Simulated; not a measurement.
# Mg2Ge (Fm-3m): zone-centre modes against carrier density, part 2 of 2

Aim: how far do free carriers move the optical modes of Mg2Ge (Fm-3m)?

DFT LDA, scalar-relativistic, plane waves, PAW; PAW set soft_1.

So far. Step 3 (Tight relaxation): The forces vanish by symmetry and the pressure is 0.004 GPa, within the tolerances set. The cell now holds 20.70 Å³/atom. Step 4 (Ground state of a member: no carriers): The forces vanish by symmetry.

The database entry behind the starting cell differs from later determinations by our own check (0.1 to 0.3 % short, probably kX units), so it need not match the best structure at ambient conditions.

## Step 5: Modes of this member: no carriers

Phonons follow from the second derivative of the energy, found here by linear response.

The zone-centre modes follow for no carriers.

Input file input.yaml:

```yaml
crystal:
  lattice:
    - [0.0, 3.143295169, 3.143295169]
    - [3.143295169, 0.0, 3.143295169]
    - [3.143295169, 3.143295169, 0.0]
  atoms:
    - { symbol: Mg, position: [0.25, 0.25, 0.25] }
    - { symbol: Mg, position: [0.75, 0.75, 0.75] }
    - { symbol: Ge, position: [0.0, 0.0, 0.0] }
kpoints:
  mp_grid: { grid: [30, 30, 30] }
hamiltonian:
  xc: lda
  pseudopotentials: { kind: paw, paw: { folder: soft_1 }, xc_functional: pbe }
scf:
  occupations: { method: fermi_dirac, width: 0.03 }
output:
  eigenvalues: true
phonons:
  method: dfpt
```

Started as:

```bash
> dft run input.yaml --threads 4 --pin off --max-ram 16384MiB --backend cpu --events-out ev --progress --plain --runs-dir out
```

Numbers of over 12 decimals in the logs are rounded to 6 here.

The program printed:

```text
zone centre: on kpoints.mp_grid the ground state, and the responses unless they are solved on pairs of k-points, stand on 1992 of the mesh's 27000 k-points, reduced under 8 symmetry operations, with k and −k counted as one. Each operation leaves every solved displacement unchanged or reverses it
[...]
Crystal: 3 atoms, lattice volume = 62.113 Å³
Basis set: ecut = 420 eV, 1243 PW (Γ), exchange–correlation on 60×60×60 points (8 copies of the dense FFT grid, shifted against one another)
Bands: 21, of which v1, the nominal top of the filled ones, is band 17 counted from 1 (16 counted from 0)
Symmetry: 48 space group operations
k-points: 1992 of 27000 (irreducible under 8 space group operations, time reversal used)
[...]
SCF iter   1: F=—  HF=-8020.018302 eV  |F-HF|=—  |Δ(HF+E_count)|=         —  Δρ=3.28e-2  dr2=5.95e-1  ethr=3.10e-3  ⟨swp⟩=6.1  Hψ=190909  notcnv=0
[...]
SCF iter   9: F=-8019.872210 eV  HF=-8019.872210 eV  |F-HF|=9.09e-13  |Δ(HF+E_count)|=  3.55e-11  Δρ=2.96e-8  dr2=2.49e-13  ethr=1.00e-12  ⟨swp⟩=6.0  Hψ=186984  notcnv=0
SCF 1 converged in 9 iterations: F = -8019.872210 eV  dr2 = 2.49e-13
[...]
DFPT response loops at Γ: preconditioner auto → Kerker (q_TF=auto, 2.468 Å⁻¹) (partly filled bands, converged f_vac=0.023); β = 1.00, the filter's whole step (`scf.mixing.beta` (0.50) is not read by the response loops under this deck's `scf.mixing.preconditioner`; to damp them name `kerker` or `kerker_dos`, under which they read `scf.mixing.beta`, and type it under 1.00, their step now; both keys bind the ground state too); Broyden in place of MSR1
SCF converged after 9 iterations
Free energy (F): -8019.872210 eV
[...]
Internal energy: -8019.872118 eV  (E = F + TS)
E sigma→0 (E₀):  -8019.872164 eV
Entropy (-TS):   -0.000091 eV (-0.030 meV/atom)
Fermi energy:    7.142773 eV
[...]
--- Band table (eV; the first three rows and the last of 1992) ---
  k-point 0: bands = [... 13 lower, -2.9148, 7.0640, 7.0640, 7.0640, 8.2233, 9.9609, 9.9609, 9.9609]
  k-point 1: bands = [... 13 lower, -2.9050, 6.8864, 7.0509, 7.0509, 8.3598, 9.9786, 9.9852, 9.9852]
  k-point 2: bands = [... 13 lower, -2.8758, 6.5017, 7.0132, 7.0132, 8.6020, 10.0542, 10.0542, 10.0556]
  k-point 1991: bands = [... 13 lower, -1.0990, 3.1816, 3.4084, 4.2790, 9.7821, 10.6336, 10.9962, 11.2824]
--- Phonons (Γ-DFPT): 2 representative perturbations + reference, on 1992 of 27000 k-points (Σ response iterations 6) ---
  k mesh reduced under 8 symmetry operations, with k and −k counted as one. Each operation leaves every solved displacement unchanged or reverses it
  ASR residual: 2.472e-5 → 0.000e0 eV/Å²; symmetrization residual: 1.904e-6 eV/Å²
  ASR residual per site (eV/Å²): 2.47e-5 2.47e-5 1.46e-5
  Γ frequencies (cm⁻¹): 0.00 0.00 0.00 221.83 221.83 221.83 260.21 260.21 260.21
  non-analytic LO–TO correction: not included (Born effective charges unavailable; polar crystals: no LO–TO splitting at Γ)
```

Wall time 2.5 min (4 threads of Arm Neoverse V2, shared host); peak memory 6.2 GiB; 9.4 min of CPU time.

This step gave:

* sum-rule residual before enforcement: 2.47e-5 eV/Å²
* point group: m-3m
* highest optical mode at the zone centre (no LO-TO term): 260.2 cm⁻¹
* lowest optical zone-centre mode: 221.8 cm⁻¹

Without the LO-TO term. Patterns of degenerate modes are one choice out of their space. Modes at Γ, with each element's share of the kinetic energy:

| mode | frequency (cm⁻¹) | symmetry | Mg % | Ge % |
| --- | --- | --- | --- | --- |
| 1 | 0.0 | acoustic | 40 | 60 |
| 2 | 0.0 | acoustic | 40 | 60 |
| 3 | 0.0 | acoustic | 40 | 60 |
| 4 | 221.8 | T1u | 60 | 40 |
| 5 | 221.8 | T1u | 60 | 40 |
| 6 | 221.8 | T1u | 60 | 40 |
| 7 | 260.2 | T2g | 100 | 0 |
| 8 | 260.2 | T2g | 100 | 0 |
| 9 | 260.2 | T2g | 100 | 0 |

Displacements in mode 6 (221.8 cm⁻¹), the largest set to 1:
```
Mg1 -0.46 -0.16 -1.00
Mg2 -0.46 -0.16 -1.00
Ge3  0.31  0.11  0.67
```

Displacements in mode 9 (260.2 cm⁻¹), the largest set to 1:
```
Mg1 -0.95  0.41  1.00
Mg2  0.95 -0.41 -1.00
Ge3  0.00  0.00  0.00
```

Without the LO-TO term the lowest optical mode is real, 222 cm⁻¹, and the highest lies at 260.2 cm⁻¹.

## Step 6: Ground state of a member: 15 × 10²⁰ holes per cm³

The cell of the neutral crystal is kept with 15 × 10²⁰ holes per cm³, balanced by a uniform background. The bands are sampled on 30×30×30 points with Fermi-Dirac filling of 0.03 eV.

input.yaml: that of step 5 with these lines changed.

```diff
@@ -9,2 +9,3 @@
     - { symbol: Ge, position: [0.0, 0.0, 0.0] }
+total_charge: 0.09317
 kpoints:
@@ -17,4 +18,4 @@
 output:
+  forces: true
+  stress: true
   eigenvalues: true
-phonons:
-  method: dfpt
```

The program printed:

```text
[...]
Crystal: 3 atoms, lattice volume = 62.113 Å³
Basis set: ecut = 420 eV, 1243 PW (Γ)
Bands: 21, of which v1, the nominal top of the filled ones, is band 17 counted from 1 (16 counted from 0)
Symmetry: 48 space group operations
[...]
k-points: 752 of 27000
[...]
--- Band table (eV; the first three rows and the last of 752) ---
  k-point 0: bands = [... 13 lower, -2.9215, 7.0537, 7.0537, 7.0537, 8.2350, 9.9878, 9.9878, 9.9878]
  k-point 1: bands = [... 13 lower, -2.9118, 6.8789, 7.0407, 7.0407, 8.3696, 10.0046, 10.0119, 10.0119]
  k-point 2: bands = [... 13 lower, -2.8828, 6.4981, 7.0036, 7.0036, 8.6115, 10.0785, 10.0803, 10.0803]
  k-point 751: bands = [... 13 lower, -1.1254, 3.1965, 3.4228, 4.2985, 9.8080, 10.6534, 11.0266, 11.3013]
[key lines of the parts left out:]
SCF converged after 9 iterations
Free energy (F): -8020.515335 eV
Fermi energy:    6.780286 eV
P = ⅓ Tr σ = 0.8006 GPa (8.006 kbar)
```

The job ended after 11 s (4 threads; peak memory 0.9 GiB; 41 s of CPU time).

The forces vanish by symmetry.

## Step 7: Zone-centre modes of the member: 15 × 10²⁰ holes per cm³

The zone-centre modes follow for 15 × 10²⁰ holes per cm³.

input.yaml: that of step 6 with these lines changed.

```diff
@@ -18,4 +18,4 @@
 output:
-  forces: true
-  stress: true
   eigenvalues: true
+phonons:
+  method: dfpt
```

The program printed:

```text
[...]
Crystal: 3 atoms, lattice volume = 62.113 Å³
Basis set: ecut = 420 eV, 1243 PW (Γ), exchange–correlation on 60×60×60 points (8 copies of the dense FFT grid, shifted against one another)
Bands: 21, of which v1, the nominal top of the filled ones, is band 17 counted from 1 (16 counted from 0)
Symmetry: 48 space group operations
k-points: 1992 of 27000 (irreducible under 8 space group operations, time reversal used)
[...]
k-point 2: bands = [... 13 lower, -2.8828, 6.4982, 7.0036, 7.0036, 8.6115, 10.0785, 10.0804, 10.0804]
  k-point 1991: bands = [... 13 lower, -1.1254, 3.1965, 3.4228, 4.2985, 9.8080, 10.6534, 11.0266, 11.3013]
[...]
ASR residual: 1.106e-5 → 0.000e0 eV/Å²; symmetrization residual: 3.606e-7 eV/Å²
  ASR residual per site (eV/Å²): 6.83e-6 6.83e-6 1.11e-5
  Γ frequencies (cm⁻¹): 0.00 0.00 0.00 223.37 223.37 223.37 251.68 251.68 251.68
[...]
[key lines of the parts left out:]
SCF converged after 11 iterations
Free energy (F): -8020.515336 eV
Fermi energy:    6.780318 eV
```

Wall time 2.6 min (4 threads); peak memory 6.2 GiB; 9.9 min of CPU time.

This step gave:

```yaml
sum_rule_residual_before_enforcement: 1.11e-5 eV/Å²
highest_optical_mode_at_the_zone_centre_no_lo_to_term: 251.7 cm⁻¹
lowest_optical_zone_centre_mode: 223.4 cm⁻¹
```

Without the LO-TO term. Patterns of degenerate modes are one choice out of their space. Modes at Γ, with each element's share of the kinetic energy:

| mode | frequency (cm⁻¹) | symmetry | Mg % | Ge % |
| --- | --- | --- | --- | --- |
| 1 | 0.0 | acoustic | 40 | 60 |
| 2 | 0.0 | acoustic | 40 | 60 |
| 3 | 0.0 | acoustic | 40 | 60 |
| 4 | 223.4 | T1u | 60 | 40 |
| 5 | 223.4 | T1u | 60 | 40 |
| 6 | 223.4 | T1u | 60 | 40 |
| 7 | 251.7 | T2g | 100 | 0 |
| 8 | 251.7 | T2g | 100 | 0 |
| 9 | 251.7 | T2g | 100 | 0 |

Without the LO-TO term the lowest optical mode is real, 223 cm⁻¹, and the highest lies at 251.7 cm⁻¹.

Between step 5 and this run (carriers -15 × 10²⁰ cm⁻³) the value for the highest optical mode at the zone centre (no LO-TO term) moves from 260 cm⁻¹ to 252 cm⁻¹ (-3 %).

## Step 8: A check on a coarser mesh: 2 × 10²⁰ holes per cm³

To see what the mesh is worth, the run for 2 × 10²⁰ holes per cm³ is repeated on 24×24×24 points.

input.yaml: that of step 7 with these lines changed.

```diff
@@ -9,5 +9,5 @@
     - { symbol: Ge, position: [0.0, 0.0, 0.0] }
-total_charge: 0.09317
+total_charge: 0.012423
 kpoints:
-  mp_grid: { grid: [30, 30, 30] }
+  mp_grid: { grid: [24, 24, 24] }
 hamiltonian:
```

The program printed:

```text
[...]
Crystal: 3 atoms, lattice volume = 62.113 Å³
Basis set: ecut = 420 eV, 1243 PW (Γ), exchange–correlation on 60×60×60 points (8 copies of the dense FFT grid, shifted against one another)
Bands: 21, of which v1, the nominal top of the filled ones, is band 17 counted from 1 (16 counted from 0)
Symmetry: 48 space group operations
k-points: 1063 of 13824 (irreducible under 8 space group operations, time reversal used)
[...]
k-point 2: bands = [... 13 lower, -2.8549, 6.2801, 6.9854, 6.9854, 8.7028, 10.1058, 10.1058, 10.1358]
  k-point 1062: bands = [... 13 lower, -1.1021, 3.2939, 3.2939, 4.2759, 9.8752, 10.9018, 10.9570, 10.9570]
[...]
ASR residual: 2.987e-5 → 0.000e0 eV/Å²; symmetrization residual: 3.301e-6 eV/Å²
  ASR residual per site (eV/Å²): 2.99e-5 2.99e-5 3.96e-6
  Γ frequencies (cm⁻¹): 0.00 0.00 0.00 222.08 222.08 222.08 256.56 256.56 256.56
[...]
[key lines of the parts left out:]
SCF converged after 11 iterations
Free energy (F): -8019.959802 eV
Fermi energy:    7.005100 eV
```

Wall time 84 s (4 threads); peak memory 3.5 GiB; 5.4 min of CPU time.

Numbers from this step:

```
sum-rule residual before enforcement                    : 2.99e-5 eV/Å²
highest optical mode at the zone centre (no LO-TO term) : 256.6 cm⁻¹
lowest optical zone-centre mode                         : 222.1 cm⁻¹
```

The highest mode comes at 256.6 cm⁻¹, against 256.3 cm⁻¹ on 30×30×30 points.

## Step 9: A check on a coarser mesh: 10 × 10²⁰ holes per cm³

To see what the mesh is worth, the run for 10 × 10²⁰ holes per cm³ is repeated on 24×24×24 points.

input.yaml: that of step 8 with these lines changed.

```diff
@@ -9,3 +9,3 @@
     - { symbol: Ge, position: [0.0, 0.0, 0.0] }
-total_charge: 0.012423
+total_charge: 0.062113
 kpoints:
```

The program printed:

```text
[...]
Crystal: 3 atoms, lattice volume = 62.113 Å³
Basis set: ecut = 420 eV, 1243 PW (Γ), exchange–correlation on 60×60×60 points (8 copies of the dense FFT grid, shifted against one another)
Bands: 21, of which v1, the nominal top of the filled ones, is band 17 counted from 1 (16 counted from 0)
Symmetry: 48 space group operations
k-points: 1063 of 13824 (irreducible under 8 space group operations, time reversal used)
[...]
k-point 2: bands = [... 13 lower, -2.8589, 6.2789, 6.9803, 6.9803, 8.7083, 10.1195, 10.1195, 10.1466]
  k-point 1062: bands = [... 13 lower, -1.1165, 3.3016, 3.3016, 4.2863, 9.8884, 10.9184, 10.9673, 10.9673]
[...]
ASR residual: 1.229e-5 → 0.000e0 eV/Å²; symmetrization residual: 1.688e-6 eV/Å²
  ASR residual per site (eV/Å²): 1.23e-5 1.23e-5 3.82e-6
  Γ frequencies (cm⁻¹): 0.00 0.00 0.00 222.90 222.90 222.90 252.59 252.59 252.59
[...]
[key lines of the parts left out:]
SCF converged after 11 iterations
Free energy (F): -8020.303674 eV
Fermi energy:    6.852992 eV
```

Wall time 84 s (4 threads); peak memory 3.5 GiB; 5.4 min of CPU time.

This step gave:

```
sum-rule residual before enforcement                    : 1.23e-5 eV/Å²
highest optical mode at the zone centre (no LO-TO term) : 252.6 cm⁻¹
lowest optical zone-centre mode                         : 222.9 cm⁻¹
```

The highest mode comes at 252.6 cm⁻¹, against 253.0 cm⁻¹ on 30×30×30 points.

## Step 10: The series together

The members are set side by side, also those not shown above.

Electrons count positive and holes negative; without the LO-TO term; modes are tracked from the neutral crystal by their patterns, and those within 0.3 cm⁻¹ of each other stand once; the cell of the neutral crystal is kept and the atoms are relaxed where symmetry leaves them free; all runs use 30×30×30 k points and Fermi-Dirac smearing of 0.03 eV. Optical modes along the series:

| carriers (10²⁰ cm⁻³) | mode 4 T1u (cm⁻¹) | mode 7 T2g (cm⁻¹) |
| --- | --- | --- |
| -15 | 223.4 | 251.7 |
| -10 | 222.9 | 253 |
| -6 | 222.5 | 253.8 |
| -4 | 222.3 | 254.6 |
| -2 | 222.1 | 256.3 |
| -1 | 221.9 | 257.8 |
| 0 | 221.8 | 260.2 |

## Step 11: Outcome

```
members                          : 7
mode that changes most, in cm⁻¹  : mode 7 T2g
its frequency without carriers   : 260.21 cm⁻¹
its frequency at -15 × 10²⁰ cm⁻³ : 251.68 cm⁻¹
```

What this shows: At 15 × 10²⁰ holes per cm³ the largest change in cm⁻¹ is that of mode 7 T2g, -8.53 cm⁻¹ from 260.21 cm⁻¹. At 2 and 10 × 10²⁰ cm⁻³ the coarser mesh moves the optical modes by up to 0.39 cm⁻¹, a measure of the error left by the mesh there. The response is adiabatic: the carriers follow the ions at once. Where they cannot, as for a zone-centre mode faster than their scattering, measured shifts differ, and line shapes are not given here. A static distortion lets holes move between the bands that it splits, which a fast mode allows only in part, so this softening can be well above the one seen in Raman spectra. The background stands for dopants without their size, scattering or local bonds, and the cell is that of the neutral crystal, although carriers also change the volume at rest, which would shift the modes as well. With a gap of only 0.10 eV at this level, the filling puts some electrons and holes into the neutral crystal too. In a polar crystal the carriers also screen the field of the longitudinal modes, often the largest effect; only modes without that field are treated here. These are harmonic frequencies of a static lattice, with warm electrons: anharmonic shifts, linewidths and thermal expansion are left out. The PAW files were made for PBE; the program adapts parts of them to the functional of the run, but their partial waves stay those of PBE, an approximation that was not tested in this session. Only the zone centre was solved, so an instability at another wavevector cannot show here.

[Logs are printed without paths, hosts, clocks, repeated set-up lines and the standing remarks that a program may print on its own settings, such as how far it seeks lower states.]

[Hosts, paths, dates, database ids (printed as entryN), source tags and the programs' standing remarks are cut or masked in the printed files.]
